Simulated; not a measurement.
# Effective band structure of HgCu2GeS4

How much of the parent's band structure survives the superstructure in HgCu2GeS4? Spin–orbit coupling is left out of the bands unless a step names it.

Program: an electronic-structure code. Level of theory: DFT, LDA, plane-wave PAW, default files, scalar-relativistic. Results are calculated unless marked as measured.

## (1) Starting point

The structure is tetragonal, space group I-42m (No. 121). Conventional cell: a = 5.487 Å, b = 5.487 Å, c = 10.542 Å, α = 90.00°, β = 90.00°, γ = 90.00°. Nearest to Hg lie 4 S at 2.50 Å. Nearest to Ge lie 4 S at 2.28 Å. Cu has 4 S at 2.31 Å nearest. Nearest to S lie 1 Ge at 2.28 Å and 2 Cu at 2.31 Å and 1 Hg at 2.50 Å. Farther neighbours and most contacts between anions are not listed.

Structure file:

```cif
data_structure
_symmetry_space_group_name_H-M 'I-42m'
_symmetry_Int_Tables_number 121
_cell_length_a 5.4873
_cell_length_b 5.4873
_cell_length_c 10.5423
_cell_angle_alpha 90.000
_cell_angle_beta 90.000
_cell_angle_gamma 90.000
_cell_volume 317.43
loop_
_atom_site_label
_atom_site_type_symbol
_atom_site_symmetry_multiplicity
_atom_site_Wyckoff_symbol
_atom_site_fract_x
_atom_site_fract_y
_atom_site_fract_z
_atom_site_occupancy
Hg1 Hg 2 a 0.00000 0.00000 0.00000 1
Ge1 Ge 2 b 0.50000 0.50000 0.00000 1
Cu1 Cu 4 d 0.50000 0.00000 0.25000 1
S1 S 8 i 0.23210 0.76790 0.36790 1
```

## (2) Effective bands

The supercell folds the bands of 4 small cells together. Projecting each state on the small cell's wave vectors undoes that and gives the initial-state part of what angle-resolved photoemission maps, without matrix elements.

Input file input.yaml:

```yaml
crystal:
  lattice:
    - [-2.74365, 2.74365, 5.27115]
    - [2.74365, -2.74365, 5.27115]
    - [2.74365, 2.74365, -5.27115]
  atoms:
    - { symbol: Hg, position: [0.0, 0.0, 0.0] }
    - { symbol: Ge, position: [0.5, 0.5, 0.0] }
    - { symbol: Cu, position: [0.25, 0.75, 0.5] }
    - { symbol: Cu, position: [0.75, 0.25, 0.5] }
    - { symbol: S, position: [0.1358, 0.6, 0.0] }
    - { symbol: S, position: [0.8642, 0.8642, 0.4642] }
    - { symbol: S, position: [0.6, 0.1358, 0.0] }
    - { symbol: S, position: [0.4, 0.4, 0.5358] }
kpoints:
  mp_grid: { grid: [6, 6, 6] }
  band_path:
    path:
      - [[0.0, 0.0, 0.0], [0.0, 0.0, 0.5], [0.25, 0.25, 0.25], [0.0, 0.5, 0.0], [0.0, 0.0, 0.0], [0.5, 0.5, -0.5], [0.317731, 0.682269, -0.317731]]
      - [[-0.317731, 0.317731, 0.317731], [0.0, 0.0, 0.0]]
      - [[0.0, 0.0, 0.5], [-0.135462, 0.135462, 0.5]]
      - [[0.5, 0.5, -0.135462], [0.5, 0.5, -0.5]]
    npoints: 5
scf:
  occupations: { method: fermi_dirac, width: 0.02 }
  n_extra_bands: 10
hamiltonian:
  xc: lda
  pseudopotentials: { kind: paw }
output:
  forces: true
  stress: true
  dos:
    projected: true
    de: 0.05
    e_range: [-30, 12]
    nscf_kmesh: { grid: [10, 10, 10] }
  fatbands: true
  eigenstates:
    kpoints:
      - [0.0, 0.0, 0.0]
      - [0.04222108, -0.04222108, 0.04222108]
      - [0.08444217, -0.08444217, 0.08444217]
      - [0.12666325, -0.12666325, 0.12666325]
      - [0.16888433, -0.16888433, 0.16888433]
      - [0.21110542, -0.21110542, 0.21110542]
      # [... 46 more points ...]
      - [0.422211, -0.422211, -0.408905]
      - [0.464432, -0.464432, -0.451126]
    e_range: [-12.0, 8.0]
    unfold: { supercell_matrix: [[1, -2, 0], [1, 0, -2], [0, 1, 1]] }
```

Run with:

```sh
> dft run input.yaml --threads 2 --pin off --max-ram 6144MiB --backend cpu --events-out ev --progress --plain --runs-dir out
```

Numbers of over 12 decimals in the logs are rounded to 6 here.

The program printed:

```text
scf.n_extra_bands = 10 over 48 filled bands (N_el = 96.0): the run solves 58 bands
Engine: dft, aarch64-unknown-linux-gnu
Pseudopotentials: kind: paw
Pseudopotential: Hg, paw, valence charge 20, recommended cutoff 420 eV (normal), Hg.paw
Pseudopotential: Ge, paw, valence charge 14, recommended cutoff 420 eV (normal), Ge.paw
Pseudopotential: Cu, paw, valence charge 19, recommended cutoff 420 eV (normal), Cu.paw
Pseudopotential: S, paw, valence charge 6, recommended cutoff 420 eV (normal), S.paw
Functional definition: SPW92
  exchange = slater_x
  correlation = pw_c
Crystal: 8 atoms, lattice volume = 158.717 Å³
Basis set: ecut = 420 eV, 3065 PW (Γ)
Bands: 58, of which v1, the nominal top of the filled ones, is band 48 counted from 1 (47 counted from 0)
Symmetry: 8 space group operations
Space group: I-42m (ITA 121), of the structure as read, at distance tolerance 5.4e-5 Å
k-points: 30 of 216 (time reversal used)
Non-local potential: Hg, projectors of the file, l = 0: 3, l = 1: 2, l = 2: 2, l = 3: 1
Non-local potential: Ge, projectors of the file, l = 0: 2, l = 1: 2, l = 2: 3, l = 3: 1
Non-local potential: Cu, projectors of the file, l = 0: 3, l = 1: 2, l = 2: 3, l = 3: 1
Non-local potential: S, projectors of the file, l = 0: 2, l = 1: 2, l = 2: 2
PAW form: soft (Blöchl's): semilocal exchange-correlation on the pseudo side does not see the compensation charge
PAW frozen core: Hg, regenerated for the run's functional, and the local potential with it (the file was generated under x = pbe(κ = 0.804, μ = 0.219515), c = pbe(β = 0.066725))
PAW frozen core: Ge, regenerated for the run's functional, and the local potential with it (the file was generated under x = pbe(κ = 0.804, μ = 0.219515), c = pbe(β = 0.066725))
PAW frozen core: Cu, regenerated for the run's functional, and the local potential with it (the file was generated under x = pbe(κ = 0.804, μ = 0.219515), c = pbe(β = 0.066725))
PAW frozen core: S, regenerated for the run's functional, and the local potential with it (the file was generated under x = pbe(κ = 0.804, μ = 0.219515), c = pbe(β = 0.066725))
PAW one-centre angular grid: Hg, 590 points (default); XC on 64 Gauss nodes
PAW one-centre angular grid: Ge, 590 points (default); XC on 64 Gauss nodes
PAW one-centre angular grid: Cu, 590 points (default); XC on 64 Gauss nodes
PAW one-centre angular grid: S, 110 points (default); XC on 64 Gauss nodes
Initial density: superposition of atomic densities (neutral atoms: chi_scale 0, normalization atom), corrected by the library's trained network
Initial wavefunctions: pseudopotential atomic-orbital guess
Functional: x = slater, c = lda
SCF iter   1: F=—  HF=-34330.252203 eV  |F-HF|=—  |Δ(HF+E_count)|=         —  Δρ=1.06e-2  dr2=1.09e-1  ethr=1.77e-3  ⟨swp⟩=6.4  Hψ=6640  notcnv=0  defer=2
preconditioner: auto → Resta (q_TF=auto, 2.509 Å⁻¹)  ε∞=7.5  [insulator: Δε(μ)=0.398 eV  Ē_g=9.087 eV  σ=0.020 eV  W_gap=0.55  n_scr=36 (ndim 8)  ℏωp=23.2 eV  f_vac=0.053  D(μ)=0.31/eV (n_scr^D=0)  ε∞_Penn≈7.5]
SCF iter   2: F=—  HF=-34330.245693 eV  |F-HF|=—  |Δ(HF+E_count)|=   6.51e-3  Δρ=8.40e-3  dr2=9.06e-2  ethr=1.13e-4  ⟨swp⟩=2.1  Hψ=3594  notcnv=0  defer=129
SCF iter   3: F=—  HF=-34330.227733 eV  |F-HF|=—  |Δ(HF+E_count)|=   1.80e-2  Δρ=3.78e-3  dr2=1.49e-2  ethr=9.44e-5  ⟨swp⟩=2.0  Hψ=2265  notcnv=0  defer=129
SCF iter   4: F=—  HF=-34330.223712 eV  |F-HF|=—  |Δ(HF+E_count)|=   4.02e-3  Δρ=9.21e-4  dr2=9.47e-4  ethr=1.55e-5  ⟨swp⟩=2.9  Hψ=2898  notcnv=0  defer=128
SCF iter   5: F=—  HF=-34330.223522 eV  |F-HF|=—  |Δ(HF+E_count)|=   1.90e-4  Δρ=1.72e-4  dr2=6.43e-5  ethr=9.87e-7  ⟨swp⟩=2.5  Hψ=2618  notcnv=0  defer=128
SCF iter   6: F=—  HF=-34330.223629 eV  |F-HF|=—  |Δ(HF+E_count)|=   1.07e-4  Δρ=8.32e-5  dr2=1.12e-5  ethr=6.70e-8  ⟨swp⟩=2.6  Hψ=2589  notcnv=0  defer=128
SCF iter   7: F=—  HF=-34330.223630 eV  |F-HF|=—  |Δ(HF+E_count)|=   1.57e-6  Δρ=4.03e-5  dr2=1.75e-6  ethr=1.17e-8  ⟨swp⟩=2.0  Hψ=2241  notcnv=0  defer=128
SCF iter   8: F=—  HF=-34330.223631 eV  |F-HF|=—  |Δ(HF+E_count)|=   1.11e-7  Δρ=9.38e-6  dr2=1.18e-7  ethr=1.82e-9  ⟨swp⟩=2.0  Hψ=2693  notcnv=0  defer=128
SCF iter   9: F=-34330.223631 eV  HF=-34330.223631 eV  |F-HF|=5.27e-8  |Δ(HF+E_count)|=   1.97e-8  Δρ=5.90e-6  dr2=4.28e-8  ethr=1.04e-10  ⟨swp⟩=8.3  Hψ=6154  notcnv=0
SCF 1 converged in 9 iterations: F = -34330.223631 eV  dr2 = 4.28e-8
  greatest PAW one-centre occupation: 1.000 electrons in one spin orbital (limit 2), on the Cu atom at site 2 (counted from 0), in its partial waves of l = 0
NSCF: frozen V_eff on 49 k-points
NSCF: frozen V_eff on 102 k-points
[...]
SCF converged after 9 iterations
Free energy (F): -34330.223631 eV
Harris-Foulkes:  -34330.223631 eV  (|F-HF|=5.27e-8)
Internal energy: -34330.223210 eV  (E = F + TS)
E sigma→0 (E₀):  -34330.223420 eV
Entropy (-TS):   -0.000420 eV (-0.053 meV/atom)
Fermi energy:    8.524409 eV
--- Per-component energies (eV) ---
  E_band       = -1639.941354
  E_kinetic    = 1744.279817
  E_local      = -17403.611068  (includes V_loc(G=0)·N_el)
  E_nonlocal   = 1423.165005
  E_hartree    = 7606.522733
  E_xc         = -854.437755
  E_vxc        = -905.513544  (∫ρ·V_xc dr)
  E_paw        = -17069.971192  (= ΣΔE_a)
  E_vpaw       = -1711.339008  (= ΣTr[D̂ρ^β])
  E_aug_tail   = 0.001539  (compensation charges beyond the density's cutoff)
  E_ewald      = -9780.168819
  E_core_change = 3.996529  (= ΣΔE_core)
  E_smearing   = -0.000420  (= −TS)
  E_closure    = -0.000000  (closes the sum)
  Σ components = -34330.223631   (vs F -34330.223631, Δ=0.00e0)
--- Forces (eV/Å), atoms counted from 1 ---
  atom   1  Hg     0.00000000     0.00000000    -0.00000000
  atom   2  Ge    -0.00000000     0.00000000    -0.00000000
  atom   3  Cu    -0.00000000     0.00000000     0.00000000
  atom   4  Cu    -0.00000000     0.00000000     0.00000000
  atom   5  S     -0.21614183     0.21614183    -0.48018705
  atom   6  S     -0.21614183    -0.21614183     0.48018705
  atom   7  S      0.21614183    -0.21614183    -0.48018705
  atom   8  S      0.21614183     0.21614183     0.48018705
  max |Σ_I F_I| component: 1.67e-16 eV/Å
--- Stress (GPa, compression-positive) ---
       -3.899813      -0.000000       0.000000
       -0.000000      -3.899813       0.000000
        0.000000       0.000000      -3.174589
  P = ⅓ Tr σ = -3.6581 GPa (-36.581 kbar)
--- Band table (eV; the first three rows and the last of 30) ---
  k-point 0: bands = [... 44 lower, 6.8717, 8.4630, 8.5002, 8.5002, 8.5201, 10.4738, 11.1713, 11.7217, ... 6 higher]
  k-point 1: bands = [... 44 lower, 7.2180, 7.5685, 8.1012, 8.4187, 9.4507, 10.8740, 11.1139, 12.1523, ... 6 higher]
  k-point 2: bands = [... 44 lower, 7.3901, 7.5040, 7.8587, 8.1813, 9.7473, 10.3124, 11.7200, 12.0730, ... 6 higher]
  k-point 29: bands = [... 44 lower, 7.1164, 7.1801, 7.7767, 7.7767, 10.2016, 10.4224, 10.8062, 10.8062, ... 6 higher]
```

Elapsed: 3.1 min, on 2 threads of Arm Neoverse N1, shared host; peak memory 0.76 GiB.

This step gave:

| Property | Result |
| --- | --- |
| free energy | -34330.2236 eV |
| energy at zero smearing | -34330.2234 eV |
| Fermi energy | 8.524 eV |
| symmetry operations | 8 |
| pressure | -3.658 GPa |
| zero of energy | Fermi level |
| share of occupied states in no projected shell | 0.0101 of the occupied states in the window |
| DOS at the Fermi level | 0.0675 states/eV/cell |

A(k,E), total over k along the path and E. Zero: Fermi level.

Values in eV⁻¹, 12 rows by 16 columns, each cell a mean:
```
0.81 0.59 0.28 0.11 0.39 0.37 0.74 0.84 0.84 0.93 0.86 0.56 0.52 0.66 0.57 0.17
0.68 0.45 0.22 0.32 0.32 0.57 0.46 0.62 0.68 0.61 0.45 0.34 0.50 0.54 0.40 0.32
0.24 0.57 0.80 0.77 0.57 0.23 0.28 0.27 0.23 0.23 0.22 0.29 0.24 0.20 0.32 0.73
0.60 0.24 0.11 0.11 0.11 0.18 0.18 0.36 0.62 0.62 0.42 0.34 0.25 0.11 0.08 0.10
1.21 1.10 0.56 0.40 0.43 0.56 0.68 0.99 1.17 1.15 0.99 0.91 0.75 0.59 0.50 0.39
0.83 0.82 1.33 1.48 1.31 0.99 1.08 0.90 0.83 0.86 0.97 1.01 1.03 0.99 1.12 1.45
0.91 0.98 0.81 0.72 0.76 0.99 0.91 0.99 0.92 0.90 0.88 0.92 1.00 0.86 0.79 0.72
0.31 0.46 0.68 0.81 0.81 0.62 0.58 0.43 0.30 0.32 0.45 0.24 0.32 0.78 0.88 0.82
0.62 0.61 0.61 0.54 0.67 0.85 0.72 0.65 0.62 0.62 0.66 0.88 0.86 0.78 0.72 0.57
0.31 0.31 0.35 0.40 0.34 0.33 0.37 0.33 0.31 0.31 0.34 0.38 0.36 0.32 0.32 0.39
0.09 0.10 0.13 0.14 0.15 0.12 0.09 0.09 0.09 0.09 0.09 0.10 0.11 0.13 0.13 0.14
0.01 0.01 0.01 0.01 0.01 0.01 0.01 0.01 0.01 0.01 0.01 0.01 0.01 0.01 0.01 0.01
```
Columns: k along the path (Å⁻¹) from 0 to 5.21 (not evenly spaced); rows upwards: E (eV) from -11.7 to 5.90.

Electronic bands along the path, in eV, zero at the Fermi level; # counts the bands kept:

```csv
point,#24,#25,#26,#27,#28,#29,#30,#31
Γ,-1.67,-0.08,-0.04,-0.04,-0.02,1.93,2.63,3.18
0.40 of the way,-1.19,-1.12,-0.60,-0.16,1.05,2.25,2.75,3.56
X,-1.28,-0.63,-0.40,-0.39,0.44,1.71,2.59,4.03
0.40 of the way,-1.20,-0.63,-0.50,-0.40,0.58,1.60,2.75,3.98
P,-0.88,-0.88,-0.63,-0.40,1.02,1.21,3.43,3.43
0.40 of the way,-1.00,-0.86,-0.77,-0.58,1.19,1.69,3.39,3.43
N,-1.32,-1.09,-0.88,-0.73,1.64,2.62,3.24,3.26
0.40 of the way,-1.25,-1.16,-0.67,-0.34,1.37,2.26,3.09,3.31
Γ,-1.67,-0.08,-0.04,-0.04,-0.02,1.93,2.63,3.18
0.60 of the way,-1.48,-1.13,-0.53,-0.53,1.38,1.91,2.30,2.75
M,-1.43,-1.36,-0.77,-0.77,1.66,1.88,2.27,2.27
0.40 of the way,-1.41,-1.28,-0.92,-0.65,1.68,2.02,2.30,2.41
S,-1.37,-1.36,-0.91,-0.48,1.61,2.46,2.55,3.13
jump to S0,-1.37,-1.36,-0.91,-0.48,1.61,2.46,2.55,3.13
0.40 of the way,-1.14,-1.06,-0.83,-0.64,1.56,2.31,3.21,3.42
Γ,-1.67,-0.08,-0.04,-0.04,-0.02,1.93,2.63,3.18
jump to X,-1.28,-0.63,-0.40,-0.39,0.44,1.71,2.59,4.03
0.40 of the way,-1.29,-0.67,-0.46,-0.43,0.52,1.80,2.62,4.02
R,-1.18,-0.86,-0.69,-0.49,0.82,2.10,2.73,3.86
jump to G,-1.18,-0.86,-0.69,-0.49,0.82,2.10,2.73,3.86
0.40 of the way,-1.32,-1.10,-0.94,-0.61,1.45,2.15,2.58,3.01
M,-1.43,-1.36,-0.77,-0.77,1.66,1.88,2.27,2.27
```

Of the projections kept (Hg s, Hg d, Ge s, Ge p, Cu s, Cu d, S s, S p, not projected), the largest for each band there; the rest of the weight can lie on other orbitals:

```csv
point,#24,#25,#26,#27,#28,#29,#30,#31
Γ,Cu d 0.77,S s 0.27,S p 0.53,S p 0.53,S p 0.56,Ge p 0.40,S p 0.47,Cu s 0.36
X,Cu d 0.58,Cu d 0.55,Cu d 0.49,S p 0.50,S p 0.33,S p 0.35,Ge p 0.36,Ge p 0.40
P,Cu d 0.51,Cu d 0.51,Cu d 0.55,Cu d 0.49,S p 0.54,Hg s 0.44,Ge p 0.36,Ge p 0.36
N,Cu d 0.76,Cu d 0.65,Cu d 0.57,Cu d 0.46,S p 0.56,Hg s 0.39,Ge p 0.42,Ge p 0.41
Γ,Cu d 0.77,S s 0.27,S p 0.53,S p 0.53,S p 0.56,Ge p 0.40,S p 0.47,Cu s 0.36
M,Cu d 0.78,Cu d 0.68,Cu d 0.58,Cu d 0.58,S p 0.52,Hg s 0.41,Ge p 0.42,Ge p 0.42
```

Peaks of A(k,E) at the labelled points: for each region the eleven nearest the zero at most, each over 6 % of that point's highest, and the highest may be left out; weight and spread sum the levels within three half widths or 0.3 eV, so near peaks share levels. Peaks of the spectral function, the first 40 of 65 rows:

```csv
point,weight on,E (eV),A (1/eV),weight near the peak,rms spread of levels (eV)
Γ,total,-7.26,2.189,1.348,0.114
Γ,total,-5.38,0.593,0.24,0.026
Γ,total,-3.8,1.704,1.166,0.197
Γ,total,-3.44,1.155,1.081,0.184
Γ,total,-2.82,1.186,0.461,0
Γ,total,-2.12,2.168,1.076,0.114
Γ,total,-0.04,5.852,2.803,0.021
Γ,total,3.18,0.681,0.228,0
Γ,total,3.7,1.955,0.874,0
Γ,total,4.9,2.266,1.342,0.08
X,total,-5.08,1.629,1.244,0.203
X,total,-4.68,1.424,1.244,0.203
X,total,-3.8,1.761,0.796,0.026
X,total,-3.18,0.596,0.163,0
X,total,-2.48,1.926,0.803,0.059
X,total,-1.86,2.712,1.566,0.152
X,total,-1.38,1.582,0.647,0.064
X,total,-0.8,0.363,0.094,0.001
X,total,1.68,0.874,0.442,0.103
X,total,2.26,1.947,1.04,0.137
X,total,4.08,1.049,0.505,0.07
U,total,-3.36,0.635,0.596,0.257
U,total,-3.16,0.617,0.517,0.268
U,total,-2.74,0.76,0.376,0.193
U,total,-2.1,2.259,1.393,0.152
U,total,-1.78,1.785,2.233,0.295
U,total,-1.62,1.764,1.688,0.264
U,total,-1.36,1.461,1.276,0.191
U,total,-0.22,0.207,0.059,0
U,total,1.38,0.227,0.076,0
U,total,2.14,1.007,0.448,0
U,total,3.16,1.045,0.625,0.106
K,total,-4.12,1.483,0.98,0.2
K,total,-3.54,1.048,0.729,0.212
K,total,-2.96,1.248,0.683,0.107
K,total,-1.92,2.089,1.089,0.13
K,total,-1.28,1.076,0.596,0.153
K,total,-0.82,0.645,0.291,0.113
K,total,-0.22,0.588,0.233,0
K,total,1.18,0.571,0.248,0
```

The DOS has structure finer than the step of the table below, so its rows give means over 1 eV, whole bins alone (the curve runs from -27.1 to 5.08 eV). Peaks (eV: height): total -25.6: 100, -13.2: 17.1, -7.3: 20.5, -2.1: 25.6; Cu 3d -3.7: 5.20, -3.4: 3.90, -2.1: 24.0, -1.4: 9.10; S 3p -4.7: 5.83, -3.9: 8.56, -3.4: 5.87, -2.8: 5.24; Hg 5d -7.1: 17.7; Ge 4p -13.2: 1.56, -4.7: 1.10, 3.2: 2.30, 4.5: 0.915.

* holds the states left over by the projection beside any projected weight of its own, shared among the starred shells. Table of DOS by E, zero at the Fermi level; means over each step; 7 of 12 lines; values in states/eV/cell:

```csv
E (eV),total,Cu 3d,S 3p,Hg 5d,Ge 4p,S 3s,Ge 4s
-26,10.0,3.5e-5,0.00819,0,3.2e-4,0.00615,4.5e-6
-25,0,0,0,0,0,0,0
-24,0,0,0,0,0,0,0
-23,0,0,0,0,0,0,0
-22,0,0,0,0,0,0,0
-21,0,0,0,0,0,0,0
-20,0,0,0,0,0,0,0
-19,0,0,0,0,0,0,0
-18,0,0,0,0,0,0,0
-17,0,0,0,0,0,0,0
-16,0,0,0,0,0,0,0
-15,0.818,0.00423,0.0260,0.00508,0.00407,0.501,0.160
-14,2.49,0.0243,0.0543,0.0357,0.137,1.75,0.272
-13,4.69,0.0758,0.0179,0.110,0.437,3.81,0.0131
-12,0,0,0,0,0,0,0
-11,0,0,0,0,0,0,0
-10,0,0,0,0,0,0,0
-9,2.00,0.0286,0.700,0.251,9.8e-4,0.266,0.673
-8,0.510,0.00217,0.0845,0.396,0.0147,0.00209,4.2e-4
-7,9.73,0.0560,1.25,7.85,0.154,0.144,0.0768
-6,3.03,0.127,1.71,0.167,0.248,0.0772,0.0124
-5,5.24,0.488,3.27,0.299,0.627,0.104,0.00423
-4,7.62,2.14,4.74,0.184,0.223,0.0587,0.00523
-3,5.83,2.03,3.02,0.456,0.0640,0.0586,0.0223
-2,10.9,9.33,0.929,0.0787,0.134,0.122,0.0568
-1,7.71,4.63,2.39,0.0777,0.120,0.178,0.0357
0,1.44,0.657,0.689,0.0224,0.0131,0.0116,0.00368
1,1.59,0.0876,0.741,0.00958,0.0374,0.109,0.339
2,2.58,0.0848,0.946,0.00730,0.274,0.145,0.204
3,3.80,0.0583,0.697,0.00790,1.42,0.282,0.0140
4,3.50,0.0384,0.669,0.00809,0.778,0.132,0.0163
```

This run's widths, added to any smearing of the DOS itself: Gaussian 0.1 eV, Lorentzian 0.1 eV plus 0.03 an eV of depth. Intensity against binding energy, zero at the Fermi level; values in % of the maximum within 13 eV:

```csv
binding energy (eV),21.2 eV,40.8 eV,1486.7 eV,5950 eV,9251.7 eV
0,3.18,1.13,1.46,0.435,0.386
2,57.9,33.6,39.3,6.70,5.09
4,41.6,9.68,13.9,5.04,4.62
6,17.9,5.91,8.56,7.69,8.75
8,8.58,7.98,8.30,8.21,8.29
10,1.01,0.766,1.09,1.02,1.09
12,-,0.427,1.22,1.05,1.15
14,-,1.26,5.83,5.29,6.03
16,-,0.161,0.615,0.496,0.557
18,-,0.0785,0.316,0.169,0.176
20,-,0.0617,0.368,0.116,0.108
22,-,0.0743,0.725,0.140,0.107
24,-,0.228,3.19,0.456,0.285
26,-,1.81,27.7,3.71,2.19
```

Maxima picked by a test of local sharpness, so broad peaks and shoulders can be missing; peaks within 0.45 eV of a curve's cut are left out. Valence peaks, by row, the first 40 of 49 rows:

```csv
photon energy (eV),binding energy (eV),height (% of the maximum within 13 eV),main shell,its share (%)
21.2,8.9,11.28,S 3p,54.65
21.2,7.2,100,Hg 5d,90.33
21.2,6,18.13,S 3p,64.99
21.2,5.05,25.24,S 3p,68.57
21.2,4.65,30.8,S 3p,72.1
21.2,3.85,47.74,S 3p,69.81
21.2,3.35,34.9,S 3p,58.57
21.2,2.85,33.83,S 3p,57.26
21.2,2.05,58.8,Cu 3d,87.77
21.2,1.4,37.8,Cu 3d,65.22
21.2,0.55,29.76,S 3p,54.27
40.8,13.3,4.514,S 3s,59.55
40.8,8.9,6.225,Hg 5d,84.79
40.8,7.2,100,Hg 5d,99.12
40.8,4.7,6.813,Hg 5d,51.34
40.8,3.85,11.72,Cu 3d,64.06
40.8,3.35,12.3,Cu 3d,48.26
40.8,2.85,12.31,Cu 3d,49.47
40.8,2.05,34.63,Cu 3d,95.75
1487,25.65,46.56,Ge 3d,99.89
1487,14.45,7.586,S 3s,73.86
1487,13.35,19.97,S 3s,85
1487,8.9,10.58,Hg 5d,48.87
1487,7.2,100,Hg 5d,97.09
1487,5.05,9.648,Hg 5d,41.94
1487,4.7,10.55,Hg 5d,32.48
1487,3.85,16.37,Cu 3d,51.83
1487,3.35,15.54,Cu 3d,43.18
1487,2.85,15.25,Cu 3d,45.15
1487,2.05,40.33,Cu 3d,92.98
1487,1.45,22.06,Cu 3d,82.11
5950,25.65,6.234,Ge 3d,99.3
5950,14.45,7.318,S 3s,66.51
5950,13.35,17.48,S 3s,84.39
5950,8.9,10.92,Hg 5d,47.93
5950,7.2,100,Hg 5d,98.25
5950,5.05,6.421,Hg 5d,63.77
5950,3.95,5.131,Hg 5d,45.99
5950,3.35,7.262,Hg 5d,69.61
5950,2.85,6.977,Hg 5d,71.74
```

(Continued in part 2 of 2.)

[Logs are printed without paths, hosts, clocks, repeated set-up lines and the standing remarks that a program may print on its own settings, such as how far it seeks lower states.]

[Hosts, paths, dates, database ids (printed as entryN), source tags and the programs' standing remarks are cut or masked in the printed files.]

[Maps of the electrostatic potential energy from the program leave out the sawtooth potential of an applied field or a dipole correction, so their vacuum need not be flat; work functions include it.]
